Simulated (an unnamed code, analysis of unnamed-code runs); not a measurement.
# A hop of Mg in Mg2NCl (R-3m), charge +2, part 3 of 3

Aim: the barrier of one jump in Mg2NCl (R-3m) at charge +2: Mg_i by the interstitialcy path. The model is a cell of 72 host atoms with 1 Mg put in; Mg is the atom that moves.

unnamed code; plane-wave PAW DFT, PBEsol; nudged elastic band between two relaxed defect structures at fixed charge in a uniform background.

So far, barrier forward (eV): step 4 (nudged elastic band, charge +2, PBEsol) 0.982; step 6 (barrier from single points, PBEsol, denser k-mesh) 0.963.

## (8) Barrier from single points, HSE06

Analysis of the runs above: barrier from HSE06 single points on the PBEsol path.

It gives:

* barrier forward: 1.042 eV
* barrier backward: 0.2785 eV
* end less start: 0.7636 eV

This gives 1.042 eV against the band's 0.982 eV.

## (9) Single point at the start point, LDA

Three single points with LDA show how much the barrier depends on that choice; lattice and path are kept. The start is shown; top and end are run alike.

This step: plane-wave PAW DFT, LDA; single point of a defect supercell on a structure of the PBEsol path.

The input, qp2.start.lda/input.yaml:

```yaml
crystal:
  lattice:
    - [-4.93049287, 8.53986416, 0.0]
    - [-9.86098574, 0.0, 0.0]
    - [-3.28699525, 1.89774759, 11.86390252]
  atoms:
    - { symbol: Mg, position: [0.25443037, 0.25450863, 0.34138957] }
    - { symbol: Mg, position: [0.07466431, 0.0747318, 0.16487592] }
    - { symbol: "N", position: [0.16608613, 0.16608634, 0.25167312] }
    - { symbol: Cl, position: [0.0008564, 4.533e-05, -0.0042096] }
    - { symbol: Mg, position: [0.25699872, 0.25699921, 0.83113107] }
    - { symbol: Mg, position: [0.07638532, 0.07628619, 0.65915808] }
    - { symbol: "N", position: [0.16758055, 0.16753389, 0.74500715] }
    - { symbol: Cl, position: [0.00074412, 0.00039566, 0.49778581] }
    - { symbol: Mg, position: [0.25503124, 0.59736857, 0.34137915] }
    - { symbol: Mg, position: [0.07146828, 0.40782524, 0.17050313] }
    - { symbol: "N", position: [0.16420145, 0.49964027, 0.25583099] }
    - { symbol: Cl, position: [0.00033608, 0.33448403, -0.00360081] }
    - { symbol: Mg, position: [0.22835439, 0.61210852, 0.82054642] }
    - { symbol: Mg, position: [0.07650841, 0.4065446, 0.65921314] }
    - { symbol: "N", position: [0.16531104, 0.50050244, 0.74303534] }
    - { symbol: Cl, position: [-0.0007007, 0.33358875, 0.49901386] }
    - { symbol: Mg, position: [0.25724895, 0.92729332, 0.33591929] }
    - { symbol: Mg, position: [0.07151257, 0.74012736, 0.17067387] }
    - { symbol: "N", position: [0.16642775, 0.83369521, 0.25240473] }
    - { symbol: Cl, position: [0.00546115, 0.66626689, -0.00582767] }
    - { symbol: Mg, position: [0.2569024, 0.93197617, 0.83118979] }
    - { symbol: Mg, position: [0.06937966, 0.74735672, 0.65250559] }
    - { symbol: "N", position: [0.16580988, 0.83798878, 0.74276106] }
    - { symbol: Cl, position: [-0.00022653, 0.66734042, 0.49794414] }
    - { symbol: Mg, position: [0.59728369, 0.25511683, 0.34136554] }
    - { symbol: Mg, position: [0.4078422, 0.07146097, 0.17050557] }
    - { symbol: "N", position: [0.49961138, 0.16432148, 0.25571544] }
    - { symbol: Cl, position: [0.33497353, -0.00022462, -0.00374014] }
    - { symbol: Mg, position: [0.61228827, 0.22817712, 0.82025375] }
    - { symbol: Mg, position: [0.40661297, 0.07642327, 0.65918371] }
    - { symbol: "N", position: [0.50058108, 0.16522961, 0.74289472] }
    - { symbol: Cl, position: [0.33379072, -0.00088481, 0.49897915] }
    - { symbol: Mg, position: [0.59271816, 0.59273195, 0.33854566] }
    - { symbol: Mg, position: [0.40230394, 0.40253191, 0.18993289] }
    - { symbol: "N", position: [0.49950041, 0.4995329, 0.25716321] }
    - { symbol: Cl, position: [0.31867345, 0.31865007, 0.01219544] }
    - { symbol: Mg, position: [0.61222067, 0.612234, 0.82189405] }
    - { symbol: Mg, position: [0.40408953, 0.40407366, 0.66338381] }
    - { symbol: "N", position: [0.49406394, 0.49377388, 0.77585558] }
    - { symbol: Cl, position: [0.33322851, 0.33308469, 0.50004943] }
    - { symbol: Mg, position: [0.59212127, 0.92411827, 0.33756599] }
    - { symbol: Mg, position: [0.40814132, 0.74033451, 0.17119031] }
    - { symbol: "N", position: [0.50046742, 0.83246762, 0.25263189] }
    - { symbol: Cl, position: [0.3219146, 0.68427087, 0.01270155] }
    - { symbol: Mg, position: [0.59324318, 0.927217, 0.82925407] }
    - { symbol: Mg, position: [0.40485509, 0.7470921, 0.66435137] }
    - { symbol: "N", position: [0.50074207, 0.83787526, 0.74336865] }
    - { symbol: Cl, position: [0.33537011, 0.66356038, 0.50674731] }
    - { symbol: Mg, position: [0.92722187, 0.25727623, 0.33597294] }
    - { symbol: Mg, position: [0.74013533, 0.07155597, 0.17069557] }
    - { symbol: "N", position: [0.83366249, 0.16642547, 0.25246469] }
    - { symbol: Cl, position: [0.66625429, 0.00579764, -0.00601266] }
    - { symbol: Mg, position: [0.93195931, 0.25690296, 0.83118212] }
    - { symbol: Mg, position: [0.74758118, 0.06916895, 0.65237451] }
    - { symbol: "N", position: [0.83817312, 0.16565288, 0.74266442] }
    - { symbol: Cl, position: [0.66748049, -0.00040764, 0.49789662] }
    - { symbol: Mg, position: [0.9240744, 0.5921313, 0.33760517] }
    - { symbol: Mg, position: [0.7403433, 0.40809734, 0.17121952] }
    - { symbol: "N", position: [0.83245865, 0.50044586, 0.25265204] }
    - { symbol: Cl, position: [0.68532181, 0.32147693, 0.01251523] }
    - { symbol: Mg, position: [0.92722197, 0.59327664, 0.82928065] }
    - { symbol: Mg, position: [0.7471065, 0.40480452, 0.66441772] }
    - { symbol: "N", position: [0.83797064, 0.50068597, 0.74340878] }
    - { symbol: Cl, position: [0.66377942, 0.33516663, 0.50667189] }
    - { symbol: Mg, position: [0.92691673, 0.9269491, 0.33538762] }
    - { symbol: Mg, position: [0.74044497, 0.74034945, 0.16785764] }
    - { symbol: "N", position: [0.83243975, 0.83248573, 0.25225123] }
    - { symbol: Cl, position: [0.66702136, 0.66668963, -0.00489503] }
    - { symbol: Mg, position: [0.92709352, 0.92704248, 0.82919239] }
    - { symbol: Mg, position: [0.74728242, 0.74711967, 0.65307781] }
    - { symbol: "N", position: [0.83456801, 0.83447368, 0.74405291] }
    - { symbol: Cl, position: [0.66322935, 0.66304732, 0.50674482] }
    - { symbol: Mg, position: [0.45684526, 0.45586976, 0.94261967] }
total_charge: 2
basis:
  ecutwfc: 420
  xc_grid: 2
hamiltonian:
  xc: lda
kpoints:
  mp_grid: { grid: [1, 1, 1], shift: [0.25, 0.25, 0.25] }
scf:
  occupations: { method: fixed }
  max_iter: 120
output:
  forces: true
  eigenvalues: true
checkpoint:
  write: "../qp2.start.lda.run"
  compress: false
  write_wavefunctions: false
  write_every: 100000
```

Run with:

```sh
dft run input.yaml --threads 32 --pin off --max-ram 131891MiB --backend cuda --events-out ev --progress --plain --runs-dir out
```

What it wrote:

```text
[...]
Crystal: 73 atoms, lattice volume = 999.077 Å³
Basis set: ecut = 420 eV, 19563 PW (Γ), exchange–correlation on 144×144×180 points (8 copies of the dense FFT grid, shifted against one another)
Bands: 365, of which v1, the nominal top of the filled ones, is band 292 counted from 1 (291 counted from 0)
[...]
k-points: 1
[...]
SCF iter   1: F=—  HF=-95988.441607 eV  |F-HF|=—  |Δ(HF+E_count)|=         —  Δρ=6.74e-3  dr2=6.61e-1  ethr=1.77e-3  ⟨swp⟩=5.0  Hψ=1148  notcnv=0  defer=69
[...]
SCF iter   2: F=—  HF=-95988.222013 eV  |F-HF|=—  |Δ(HF+E_count)|=   2.20e-1  Δρ=3.87e-3  dr2=2.25e-1  ethr=1.13e-4  ⟨swp⟩=2.0  Hψ=463  notcnv=0  defer=71
[...]
SCF iter   8: F=—  HF=-95988.103469 eV  |F-HF|=—  |Δ(HF+E_count)|=   2.31e-3  Δρ=1.50e-5  dr2=2.52e-6  ethr=9.86e-10  ⟨swp⟩=2.0  Hψ=483  notcnv=0  defer=43
SCF iter   9: F=-95988.103469 eV  HF=-95988.103469 eV  |F-HF|=1.93e-8  |Δ(HF+E_count)|=   5.14e-7  Δρ=2.35e-6  dr2=5.46e-8  ethr=1.71e-11  ⟨swp⟩=11.0  Hψ=1945  notcnv=0
SCF 1 converged in 9 iterations: F = -95988.103469 eV  dr2 = 5.46e-8
[...]
SCF converged after 9 iterations
[...]
--- Band table (eV) ---
[...]
```

Run time: 1.6 s. Hardware: 1 × NVIDIA GB200 with 32 threads of Arm Neoverse V2, shared host; peak memory 1.4 GiB.

This step gave:

```yaml
free_energy: -95988.1035 eV
```

## (10) Barrier from single points, LDA

Analysis of the runs above: barrier from LDA single points on the PBEsol path.

It gives:

```
barrier forward  : 1.007 eV
barrier backward : 0.1867 eV
end less start   : 0.8201 eV
```

This gives 1.007 eV against the band's 0.982 eV.

## (11) Single point at the start point, r2SCAN

Three single points with a meta-GGA, at its higher cutoff of 500 eV, show what it does to the barrier on the path found. The start is shown; top and end are run alike.

This step: plane-wave PAW DFT, r2SCAN; single point of a defect supercell on a structure of the PBEsol path.

qp2.start.r2scan/input.yaml, as its differences from qp2.start.lda/input.yaml of step 9:

```diff
@@ -81,6 +81,6 @@
 basis:
-  ecutwfc: 420
+  ecutwfc: 500
   xc_grid: 2
 hamiltonian:
-  xc: lda
+  xc: r2scan
 kpoints:
@@ -94,3 +94,3 @@
 checkpoint:
-  write: "../qp2.start.lda.run"
+  write: "../qp2.start.r2scan.run"
   compress: false
```

What it wrote:

```text
[...]
Crystal: 73 atoms, lattice volume = 999.077 Å³
Basis set: ecut = 500 eV, 25299 PW (Γ), exchange–correlation on 144×144×192 points (8 copies of the dense FFT grid, shifted against one another)
Bands: 365, of which v1, the nominal top of the filled ones, is band 292 counted from 1 (291 counted from 0)
[...]
SCF iter   1: F=—  HF=-97818.728408 eV  |F-HF|=—  |Δ(HF+E_count)|=         —  Δρ=1.57e-2  dr2=1.83e0  dr2_τ=1.86e0  ethr=1.77e-3  ⟨swp⟩=5.0  Hψ=1150  notcnv=0  defer=69
[...]
SCF iter   2: F=—  HF=-97820.176692 eV  |F-HF|=—  |Δ(HF+E_count)|=    1.45e0  Δρ=7.35e-3  dr2=4.47e-1  dr2_τ=1.45e-2  ethr=3.13e-4  ⟨swp⟩=2.0  Hψ=679  notcnv=0  defer=69
[...]
SCF iter   7: F=—  HF=-97820.121547 eV  |F-HF|=—  |Δ(HF+E_count)|=   2.59e-3  Δρ=2.59e-5  dr2=5.39e-6  dr2_τ=1.02e-6  ethr=7.13e-9  ⟨swp⟩=2.0  Hψ=588  notcnv=0  defer=43
SCF iter   8: F=—  HF=-97820.121547 eV  |F-HF|=—  |Δ(HF+E_count)|=   6.95e-7  Δρ=8.18e-6  dr2=6.86e-7  dr2_τ=7.45e-8  ethr=9.22e-10  ⟨swp⟩=2.0  Hψ=421  notcnv=0  defer=43
[...]
SCF 1 converged in 9 iterations: F = -97820.121547 eV  dr2 = 6.95e-8
[...]
SCF converged after 9 iterations
[...]
--- Band table (eV) ---
[...]
```

Run time: 2.6 s. Hardware: 1 × NVIDIA GB200 with 32 threads; peak memory 1.5 GiB; 4.5 s of CPU time.

Numbers from this step:

* free energy: -97820.1215 eV

## (12) Barrier from single points, r2SCAN

Analysis of the runs above: barrier from r2SCAN single points on the PBEsol path.

It gives:

```
barrier forward  : 1.032 eV
barrier backward : 0.3013 eV
end less start   : 0.7310 eV
```

This gives 1.032 eV against the band's 0.982 eV.

## (13) Results

```json
{"barrier forward": "0.98 eV", "barrier backward": "0.24 eV", "end less start": "0.74 eV", "hop length": "1.85 Å", "band iterations, as the log counts them": "10", "barrier from single points, PBEsol, denser k-mesh": "0.96 eV", "barrier from single points, HSE06": "1.04 eV", "barrier from single points, LDA": "1.01 eV", "barrier from single points, r2SCAN": "1.03 eV"}
```

**Reading.** The top of the band lies 0.98 eV above the start and 0.24 eV above the end. The ends differ by 0.74 eV, so they aren't like places or like states; the smaller barrier is only the way out of the higher one. With an assumed prefactor of 1e13 per second it gives one hop a second along this one path at about 380 K; whether such hops link up through the crystal wasn't checked. Across functionals on this path (PBEsol 0.982, HSE06 1.042, LDA 1.007 and r2SCAN 1.032 eV) the forward values spread by 0.061 eV. The order of the top as a saddle was not checked for all atoms, so a bent path could be lower. No image-charge correction is applied; it largely cancels along a path if the charge stays localised alike. Limits: one k-point off the zone centre stands for the whole zone.

[Logs are printed without paths, hosts, clocks, repeated set-up lines and the standing remarks that a program may print on its own settings, such as how far it seeks lower states.]

[Hosts, paths, dates, database ids (printed as entryN), source tags and the programs' standing remarks are cut or masked in the printed files.]
